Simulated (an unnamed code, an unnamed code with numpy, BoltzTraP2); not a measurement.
## CrAgO2: Seebeck coefficient, 300 K against p-type doping, fitted and tested on a withheld row

System: CrAgO2, 1 Cr, 1 Ag and 2 O in the cell, space group R-3m. Cell as run: a = 6.358, b = 6.358, c = 6.358 Å, angles 27.3, 27.3, 27.3°, 4 atoms. From the study “Band extrema and thermoelectric coefficients of CrAgO2”.

Method: DFT PBEsol+U, scalar-relativistic, plane waves, PAW (unnamed code). Settings shared by all rows: cutoff 420 eV, Gaussian occupations. A second conduction valley lies only 0.012 eV higher, about kT at 300 K or less and within the error of the functional, so it shares the electrons and the place of the minimum is not settled. Semilocal functionals usually give gaps that are too small, and light masses that are too light along with them. Spin–orbit coupling is left out, which can shift and split bands of the heavier elements. With a net moment the two band edges can belong to opposite spins, so this gap need not be an optical one.

Boltzmann transport in rigid bands with a constant relaxation time, without phonon drag. Mean of the diagonal.

Computed values, one withheld:

```csv
p-type doping (cm⁻³),"Seebeck coefficient, 300 K (μV/K)"
1.000e17,904.7
1.000e18,706.3
3.000e18,611.6
1.000e19,507.9
3.000e19,?
1.000e20,309.9
3.000e20,216.5
1.000e21,119.8
```

Q: What Seebeck coefficient, 300 K should the row at p-type doping = 3.000e19 cm⁻³ hold? Fit a suitable law to the other rows.

**Law.** For a non-degenerate semiconductor the Seebeck coefficient moves by (k/e) ln 10 = 198 μV/K for each decade of carriers, a straight line in log10 n. Only rows with |S| over 200 μV/K (a picked bound, near the onset of degeneracy) and past any maximum of |S| are used. In symbols, S = c0 + c1 log10 n, with Seebeck coefficient, 300 K in μV/K.

**Fit.** Least squares on 6 rows: the means are 18.8257 for log10 n and 542.817 for the value; the sums about the means are Sxx = 8.27271 and Sxy = -1638.11. So c1 = Sxy/Sxx = -198.014 and c0 = 542.817 − c1 × 18.8257 = 4270.56.

```csv
p-type doping (cm⁻³),log10 n,computed,fit,computed − fit
1.000e17,17,904.7,904.32,0.38
1.000e18,18,706.3,706.31,-0.01
3.000e18,18.477,611.6,611.86,-0.26
1.000e19,19,507.9,508.29,-0.39
1.000e20,20,309.9,310.28,-0.38
3.000e20,20.477,216.5,215.83,0.67
```

The slope is -198 μV/K a decade, 100 % of the non-degenerate 198.

**Prediction.** At p-type doping = 3.000e19 cm⁻³, log10 n = 19.477, so the law predicts 413.84 μV/K. The computed value is 413.3 μV/K, 0.54 below the prediction (0.1 % of it). The row lies between fitted rows, so this is an interpolation. The miss is 1.4 times the rms residual of the fit, 0.40.

Wall times in the study that this comes from, which may hold more runs than are used here (unnamed code, PBEsol+U, spin-polarised, CrAgO2, 4 atoms, cutoff 420 eV), all on 2 threads of AMD EPYC 9R45 (Zen 5), shared host:

| run | k-mesh | dense mesh | runs | wall time |
| --- | --- | --- | --- | --- |
| SCF | 9×9×9 | – | 1 | 5 s |
| cell relaxation | 12×12×12 | – | 2 | 24 to 52 s each |
| SCF, dense-mesh levels and bands, from a saved state | 12×12×12 | 18×18×18 | 1 | 19 s |
| SCF and states at listed k-points, from a saved state | 12×12×12 | – | 3 | 6 to 9.4 s each |

[Launcher and loader lines and one remark on files are left out of these logs.]

[Logs are printed without paths, hosts, clocks, repeated set-up lines and the standing remarks that a program may print on its own settings, such as how far it seeks lower states.]

[Hosts, paths, dates, database ids (printed as entryN), source tags and the programs' standing remarks are cut or masked in the printed files.]
